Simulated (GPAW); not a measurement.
# CsI (Pm-3m): dielectric function

Wanted: the dielectric function of CsI (Pm-3m), with cost.

Main program and level: GPAW 26.7.0; LDA and many-body steps on it, plane waves.

Most raw output is cut from this account.

## 1. The starting structure

Symmetry: Pm-3m, No. 221, cubic system. Conventional cell: a = 4.567 Å, b = 4.567 Å, c = 4.567 Å, α = 90.00°, β = 90.00°, γ = 90.00°. Nearest to Cs lie 8 I at 3.95 Å. Nearest to I lie 8 Cs at 3.95 Å. Farther neighbours and most contacts between anions are not listed.

Coordinates:

```xyz
2
Lattice="4.5667 0.0000 0.0000 0.0000 4.5667 0.0000 0.0000 0.0000 4.5667" Properties=species:S:1:pos:R:3 pbc="T T T"
Cs    0.0000    0.0000    0.0000
I     2.2833    2.2833    2.2833
```

The cell and positions come from the Crystallography Open Database and are kept as given unless a step says otherwise. Spin-orbit coupling is left out unless a step names it.

## 2. Empty states on the mesh, 6×6×6 mesh, 126 bands

This step: GPAW 26.7.0; DFT, LDA, plane waves, PAW.

The sums over transitions need many empty states on a uniform mesh; this step solves for them.

Input file run.py:

```python
import json
import numpy as np
from gpaw.mpi import world
from gpaw import GPAW

calc = GPAW('gs.gpw').fixed_density(kpts={'size': (6, 6, 6), 'gamma': True},
    nbands=147,
    convergence={'bands': 126},
    txt='nscf.txt')
calc.write('full.gpw', mode='all')
res = {}
kpts = calc.get_ibz_k_points()
res['kpts'] = kpts
res['eigenvalues'] = [calc.get_eigenvalues(kpt=k) for k in range(len(kpts))]
res['n_electrons'] = calc.get_number_of_electrons()

if world.rank == 0:
    with open('result.json', 'w') as f:
        json.dump(res, f, default=lambda x: x.tolist())
```

Command:

```console
> mpirun -n 8 gpaw python run.py
```

Elapsed: 29 s, on 8 MPI ranks of Intel Xeon Platinum 8259CL at 2.50GHz (Skylake/Cascade Lake), shared host; peak memory 1.4 GiB.

Numbers from this step:

```yaml
gap: 3.533 eV
k_of_the_valence_top: 0.5, 0.5, 0
k_of_the_conduction_bottom: 0, 0, 0
least_direct_gap: 3.623 eV
k_points_computed: 20
lowest_point_of_the_top_converged_band_above_the_valence_top: 58.9638 eV
```

On this mesh the gap is 3.533 eV.

## 3. RPA response

The response function is computed on a frequency grid, with local fields up to the given cutoff.

This step: linear response, RPA, on LDA, plane waves, PAW.

Input file run.py:

```python
import json
import numpy as np
from gpaw.mpi import world
from gpaw.response.df import DielectricFunction

df = DielectricFunction('full.gpw',
    ecut=50,
    nbands=126,
    eta=0.2,
    frequencies={'type': 'nonlinear', 'domega0': 0.05, 'omega2': 10.0},
    intraband=False,
    txt='df.txt')
res = {'optical': {}, 'eels': []}
for d in 'x':
    y0, y = df.get_dielectric_function(direction=d, xc='RPA', filename=None)
    res['optical'][d] = [y0.real, y0.imag, y.real, y.imag]
res['w'] = df.get_frequencies()
for q_c in [[0.1666666667, 0, 0], [0.5, 0, 0], [0.8333333333, 0, 0], [1.1666666667, 0, 0]]:
    res['eels'].append(df.get_eels_spectrum(q_c=q_c, xc='RPA', filename=None))

if world.rank == 0:
    with open('result.json', 'w') as f:
        json.dump(res, f, default=lambda x: x.tolist())
```

Command:

```console
> mpirun -n 8 gpaw python run.py
```

The job ended after 20 s (8 MPI ranks; peak memory 2.7 GiB; 2.7 min of CPU time).

Numbers from this step:

```yaml
eps_at_zero_frequency: 3.205
the_same_without_local_fields: 3.866
```

The static value is 3.21.

The ε₂ has structure finer than the step of the table below, so its rows give means over 1 eV, whole bins alone (the curve runs from 0 to 39.8 eV). Peaks (eV: height): xx, no local fields 5.8: 6.56, 7.2: 5.12, 12.0: 2.87; xx, local fields 6.0: 4.80, 7.6: 4.14, 12.2: 1.90.

RPA, broadening 0.2 eV. The ε₂ by photon energy; means over each step:

| photon energy (eV) | xx, no local fields | xx, local fields |
| --- | --- | --- |
| 1 | 0.0282 | 0.0203 |
| 2 | 0.0714 | 0.0511 |
| 3 | 0.209 | 0.155 |
| 4 | 1.08 | 0.781 |
| 5 | 3.84 | 2.44 |
| 6 | 5.38 | 3.89 |
| 7 | 4.56 | 3.05 |
| 8 | 2.73 | 3.10 |
| 9 | 1.38 | 1.30 |
| 10 | 1.61 | 1.12 |
| 11 | 1.97 | 1.62 |
| 12 | 2.60 | 1.79 |
| 13 | 2.33 | 1.40 |
| 14 | 2.27 | 1.18 |
| 15 | 1.74 | 1.30 |
| 16 | 0.774 | 0.926 |
| 17 | 1.02 | 0.685 |
| 18 | 0.690 | 0.878 |
| 19 | 0.388 | 0.755 |
| 20 | 0.328 | 0.525 |
| 21 | 0.293 | 0.400 |
| 22 | 0.274 | 0.407 |
| 23 | 0.237 | 0.369 |
| 24 | 0.195 | 0.331 |
| 25 | 0.180 | 0.331 |
| 26 | 0.135 | 0.318 |
| 27 | 0.113 | 0.264 |
| 28 | 0.0967 | 0.244 |
| 29 | 0.0842 | 0.223 |
| 30 | 0.0722 | 0.203 |
| 31 | 0.0625 | 0.172 |
| 32 | 0.0507 | 0.146 |
| 33 | 0.0434 | 0.122 |
| 34 | 0.0479 | 0.123 |
| 35 | 0.0400 | 0.128 |
| 36 | 0.0300 | 0.0886 |
| 37 | 0.0260 | 0.0658 |
| 38 | 0.0263 | 0.0657 |
| 39 | 0.0243 | 0.0615 |

The loss function, xx has structure finer than the step of the table below, so its rows give means over 2 eV, whole bins alone (the curve runs from 0 to 39.8 eV). Peaks (eV: height): 9.0: 0.738, 16.4: 1.20, 20.4: 1.31.

Optical limit, local fields. Table of loss function, xx by energy loss; means over each step:

energy loss (eV), loss function, xx and a bar:
```
        2       0.00 
        4       0.04 #
        6       0.17 ####
        8       0.39 ##########
       10       0.47 ############
       12       0.47 ############
       14       0.64 ################
       16       0.92 #######################
       18       0.83 #####################
       20       1.20 ##############################
       22       0.85 #####################
       24       0.70 #################
       26       0.64 ################
       28       0.51 #############
       30       0.42 ##########
       32       0.30 #######
       34       0.23 ######
       36       0.17 ####
       38       0.11 ###
```

The -Im 1/eps(q) has structure finer than the step of the table below, so its rows give means over 2 eV, whole bins alone (the curve runs from 0 to 39.8 eV). Peaks (eV: height): q = 0.229 1/A 8.8: 0.730, 16.4: 1.15, 19.4: 1.34; q = 0.688 1/A 9.0: 0.558, 15.6: 0.871, 20.4: 1.05; q = 1.147 1/A 22.2: 0.956, 25.8: 0.842; q = 1.605 1/A 22.6: 0.576, 25.8: 0.605, 31.2: 0.547.

RPA, local fields; q along the first reciprocal vector. -Im 1/eps(q) against energy loss; means over each step:

| energy loss (eV) | q = 0.229 1/A | q = 0.688 1/A | q = 1.147 1/A | q = 1.605 1/A |
| --- | --- | --- | --- | --- |
| 2 | 0.00396 | 0.00273 | 0.00187 | 0.00121 |
| 4 | 0.0263 | 0.0102 | 0.00722 | 0.00589 |
| 6 | 0.156 | 0.0821 | 0.0544 | 0.0498 |
| 8 | 0.381 | 0.287 | 0.143 | 0.0641 |
| 10 | 0.455 | 0.381 | 0.244 | 0.101 |
| 12 | 0.466 | 0.381 | 0.309 | 0.157 |
| 14 | 0.625 | 0.550 | 0.400 | 0.239 |
| 16 | 0.919 | 0.771 | 0.531 | 0.331 |
| 18 | 0.843 | 0.824 | 0.639 | 0.371 |
| 20 | 1.23 | 1.02 | 0.713 | 0.463 |
| 22 | 0.897 | 0.892 | 0.821 | 0.506 |
| 24 | 0.732 | 0.777 | 0.675 | 0.468 |
| 26 | 0.656 | 0.701 | 0.720 | 0.564 |
| 28 | 0.498 | 0.506 | 0.541 | 0.508 |
| 30 | 0.393 | 0.374 | 0.419 | 0.485 |
| 32 | 0.264 | 0.282 | 0.356 | 0.443 |
| 34 | 0.198 | 0.203 | 0.254 | 0.335 |
| 36 | 0.137 | 0.151 | 0.190 | 0.281 |
| 38 | 0.0850 | 0.110 | 0.143 | 0.223 |

## 4. ALDA response

This step: linear response, ALDA, on LDA, plane waves, PAW.

run.py: that of step 3 with these lines changed.

```diff
@@ -14,7 +14,7 @@
 for d in 'x':
-    y0, y = df.get_dielectric_function(direction=d, xc='RPA', filename=None)
+    y0, y = df.get_dielectric_function(direction=d, xc='ALDA', filename=None)
     res['optical'][d] = [y0.real, y0.imag, y.real, y.imag]
 res['w'] = df.get_frequencies()
-for q_c in [[0.1666666667, 0, 0], [0.5, 0, 0], [0.8333333333, 0, 0], [1.1666666667, 0, 0]]:
-    res['eels'].append(df.get_eels_spectrum(q_c=q_c, xc='RPA', filename=None))
+for q_c in [[0.8333333333, 0, 0]]:
+    res['eels'].append(df.get_eels_spectrum(q_c=q_c, xc='ALDA', filename=None))
```

Command:

```console
> mpirun -n 8 gpaw python run.py
```

Elapsed: 14 s, on 8 MPI ranks; peak memory 2.7 GiB; 1.8 min of CPU time.

Numbers from this step:

```yaml
eps_at_zero_frequency: 3.462
the_same_without_local_fields: 3.866
```

The static value is 3.46.

## 5. RPA response, local-field cutoff (6×6×6 mesh, 126 bands, screening to 100 eV, broadening 0.2 eV)

This step: linear response, RPA, on LDA, plane waves, PAW.

run.py: that of step 4 with these lines changed.

```diff
@@ -6,3 +6,3 @@
 df = DielectricFunction('full.gpw',
-    ecut=50,
+    ecut=100,
     nbands=126,
@@ -14,3 +14,3 @@
 for d in 'x':
-    y0, y = df.get_dielectric_function(direction=d, xc='ALDA', filename=None)
+    y0, y = df.get_dielectric_function(direction=d, xc='RPA', filename=None)
     res['optical'][d] = [y0.real, y0.imag, y.real, y.imag]
@@ -18,3 +18,3 @@
 for q_c in [[0.8333333333, 0, 0]]:
-    res['eels'].append(df.get_eels_spectrum(q_c=q_c, xc='ALDA', filename=None))
+    res['eels'].append(df.get_eels_spectrum(q_c=q_c, xc='RPA', filename=None))
```

Command:

```console
> mpirun -n 8 gpaw python run.py
```

Elapsed: 21 s, on 8 MPI ranks; peak memory 6.7 GiB.

This step gave:

| Quantity | Value |
| --- | --- |
| ε at zero frequency | 3.198 |
| the same without local fields | 3.866 |

The static value is 3.20.

The ε₂ has structure finer than the step of the table below, so its rows give means over 1 eV, whole bins alone (the curve runs from 0 to 39.8 eV). Peaks (eV: height): xx, no local fields 5.8: 6.56, 7.2: 5.12, 12.0: 2.87; xx, local fields 6.0: 4.79, 7.6: 4.13, 12.2: 1.89.

RPA, broadening 0.2 eV. Table of ε₂ by photon energy; means over each step:

| photon energy (eV) | xx, no local fields | xx, local fields |
| --- | --- | --- |
| 1 | 0.0282 | 0.0201 |
| 2 | 0.0714 | 0.0508 |
| 3 | 0.209 | 0.154 |
| 4 | 1.08 | 0.773 |
| 5 | 3.84 | 2.41 |
| 6 | 5.38 | 3.88 |
| 7 | 4.56 | 3.05 |
| 8 | 2.73 | 3.10 |
| 9 | 1.38 | 1.30 |
| 10 | 1.61 | 1.11 |
| 11 | 1.97 | 1.60 |
| 12 | 2.60 | 1.78 |
| 13 | 2.33 | 1.40 |
| 14 | 2.27 | 1.18 |
| 15 | 1.74 | 1.29 |
| 16 | 0.774 | 0.943 |
| 17 | 1.02 | 0.681 |
| 18 | 0.690 | 0.867 |
| 19 | 0.388 | 0.766 |
| 20 | 0.328 | 0.528 |
| 21 | 0.293 | 0.401 |
| 22 | 0.274 | 0.408 |
| 23 | 0.237 | 0.371 |
| 24 | 0.195 | 0.332 |
| 25 | 0.180 | 0.333 |
| 26 | 0.135 | 0.320 |
| 27 | 0.113 | 0.265 |
| 28 | 0.0967 | 0.245 |
| 29 | 0.0842 | 0.224 |
| 30 | 0.0722 | 0.203 |
| 31 | 0.0625 | 0.173 |
| 32 | 0.0507 | 0.147 |
| 33 | 0.0434 | 0.120 |
| 34 | 0.0479 | 0.123 |
| 35 | 0.0400 | 0.128 |
| 36 | 0.0300 | 0.0887 |
| 37 | 0.0260 | 0.0657 |
| 38 | 0.0263 | 0.0654 |
| 39 | 0.0243 | 0.0617 |

## 6. RPA response, fewer bands (6×6×6 mesh, 13 bands, screening to 50 eV, broadening 0.2 eV)

run.py: that of step 5 with these lines changed.

```diff
@@ -6,4 +6,4 @@
 df = DielectricFunction('full.gpw',
-    ecut=100,
-    nbands=126,
+    ecut=50,
+    nbands=13,
     eta=0.2,
@@ -17,3 +17,3 @@
 res['w'] = df.get_frequencies()
-for q_c in [[0.8333333333, 0, 0]]:
+for q_c in []:
     res['eels'].append(df.get_eels_spectrum(q_c=q_c, xc='RPA', filename=None))
```

Command:

```console
> mpirun -n 8 gpaw python run.py
```

Elapsed: 7.2 s, on 8 MPI ranks; peak memory 2.2 GiB.

This step gave:

| Quantity | Value |
| --- | --- |
| ε at zero frequency | 2.954 |
| the same without local fields | 3.258 |

## 7. RPA response, scissors (6×6×6 mesh, 126 bands, screening to 50 eV, broadening 0.2 eV)

run.py: that of step 6 with these lines changed.

```diff
@@ -7,3 +7,3 @@
     ecut=50,
-    nbands=13,
+    nbands=126,
     eta=0.2,
@@ -11,2 +11,3 @@
     intraband=False,
+    eshift=0.5,
     txt='df.txt')
```

Command:

```console
> mpirun -n 8 gpaw python run.py
```

Run time: 8.8 s. Hardware: 8 MPI ranks; peak memory 2.9 GiB; 66 s of CPU time.

Numbers from this step:

* ε at zero frequency: 3.077
* the same without local fields: 3.679

The static value is 3.08.

The ε₂ has structure finer than the step of the table below, so its rows give means over 2 eV, whole bins alone (the curve runs from 0 to 39.8 eV). Peaks (eV: height): xx, no local fields 6.4: 6.66, 7.8: 5.14, 12.6: 2.83; xx, local fields 6.4: 4.78, 8.2: 4.06, 12.8: 1.90.

RPA, broadening 0.2 eV. Table of ε₂ by photon energy; means over each step:

| photon energy (eV) | xx, no local fields | xx, local fields |
| --- | --- | --- |
| 2 | 0.0553 | 0.0398 |
| 4 | 0.646 | 0.469 |
| 6 | 4.62 | 3.18 |
| 8 | 3.65 | 3.10 |
| 10 | 1.50 | 1.21 |
| 12 | 2.29 | 1.72 |
| 14 | 2.30 | 1.29 |
| 16 | 1.26 | 1.12 |
| 18 | 0.854 | 0.785 |
| 20 | 0.358 | 0.646 |
| 22 | 0.285 | 0.407 |
| 24 | 0.216 | 0.353 |
| 26 | 0.157 | 0.327 |
| 28 | 0.105 | 0.257 |
| 30 | 0.0786 | 0.216 |
| 32 | 0.0567 | 0.161 |
| 34 | 0.0458 | 0.124 |
| 36 | 0.0350 | 0.110 |
| 38 | 0.0262 | 0.0666 |

## 8. RPA response, unknown integration mode (6×6×6 mesh, 126 bands, screening to 30 eV, broadening 0.2 eV)

run.py: that of step 7 with these lines changed.

```diff
@@ -6,3 +6,3 @@
 df = DielectricFunction('full.gpw',
-    ecut=50,
+    ecut=30,
     nbands=126,
@@ -11,3 +11,3 @@
     intraband=False,
-    eshift=0.5,
+    integrationmode='gaussian',
     txt='df.txt')
```

Command:

```console
> mpirun -n 8 gpaw python run.py
```

Elapsed: 14 s, on 8 MPI ranks; peak memory 1.1 GiB.

The run stopped with an error after 14 s.

The program's words: ValueError: Integration mode "gaussian" not implemented.

The fault put into this input: unknown integration mode.

## 9. The runs together

Times are wall times on 8 MPI ranks of Intel Xeon Platinum 8259CL at 2.50GHz (Skylake/Cascade Lake), shared host, good to a factor of about two.

| run | ε(0) | without local fields | time |
| --- | --- | --- | --- |
| RPA response | 3.21 | 3.87 | 20 s |
| ALDA response | 3.46 | 3.87 | 14 s |
| RPA response, local-field cutoff (6×6×6 mesh, 126 bands, screening to 100 eV, broadening 0.2 eV) | 3.20 | 3.87 | 21 s |
| RPA response, fewer bands (6×6×6 mesh, 13 bands, screening to 50 eV, broadening 0.2 eV) | 2.95 | 3.26 | 7.2 s |
| RPA response, scissors (6×6×6 mesh, 126 bands, screening to 50 eV, broadening 0.2 eV) | 3.08 | 3.68 | 8.8 s |

## 10. Results

| Quantity | Value |
| --- | --- |
| RPA response | ε(0) 3.21 |
| ALDA response | ε(0) 3.46 |
| RPA response, local-field cutoff (6×6×6 mesh, 126 bands, screening to 100 eV, broadening 0.2 eV) | ε(0) 3.20 |
| RPA response, fewer bands (6×6×6 mesh, 13 bands, screening to 50 eV, broadening 0.2 eV) | ε(0) 2.95 |
| RPA response, scissors (6×6×6 mesh, 126 bands, screening to 50 eV, broadening 0.2 eV) | ε(0) 3.08 |

In the optical limit the electronic ε(0) is 3.21, against 3.87 without local fields. ALDA response: ε(0) = 3.46. RPA response, local-field cutoff (6×6×6 mesh, 126 bands, screening to 100 eV, broadening 0.2 eV): ε(0) = 3.20. RPA response, fewer bands (6×6×6 mesh, 13 bands, screening to 50 eV, broadening 0.2 eV): ε(0) = 2.95. RPA response, scissors (6×6×6 mesh, 126 bands, screening to 50 eV, broadening 0.2 eV): ε(0) = 3.08. ε(0) converges slowly with a Γ-centred mesh, and this one is not shown settled. Unless a shift is named, the levels are those of the density functional, and only a kernel with a long-range part can bind an exciton.

[Paths, hosts, dates, memory and timing lines, banners, echoed tables and standing remarks are left out of the program output.]

[Logs are printed without paths, hosts, clocks, repeated set-up lines and the standing remarks that a program may print on its own settings, such as how far it seeks lower states.]

[Runs of the session that timed out or met a known fault of the program may be left out.]

[Hosts, paths, dates, database ids (printed as entryN), source tags and the programs' standing remarks are cut or masked in the printed files.]
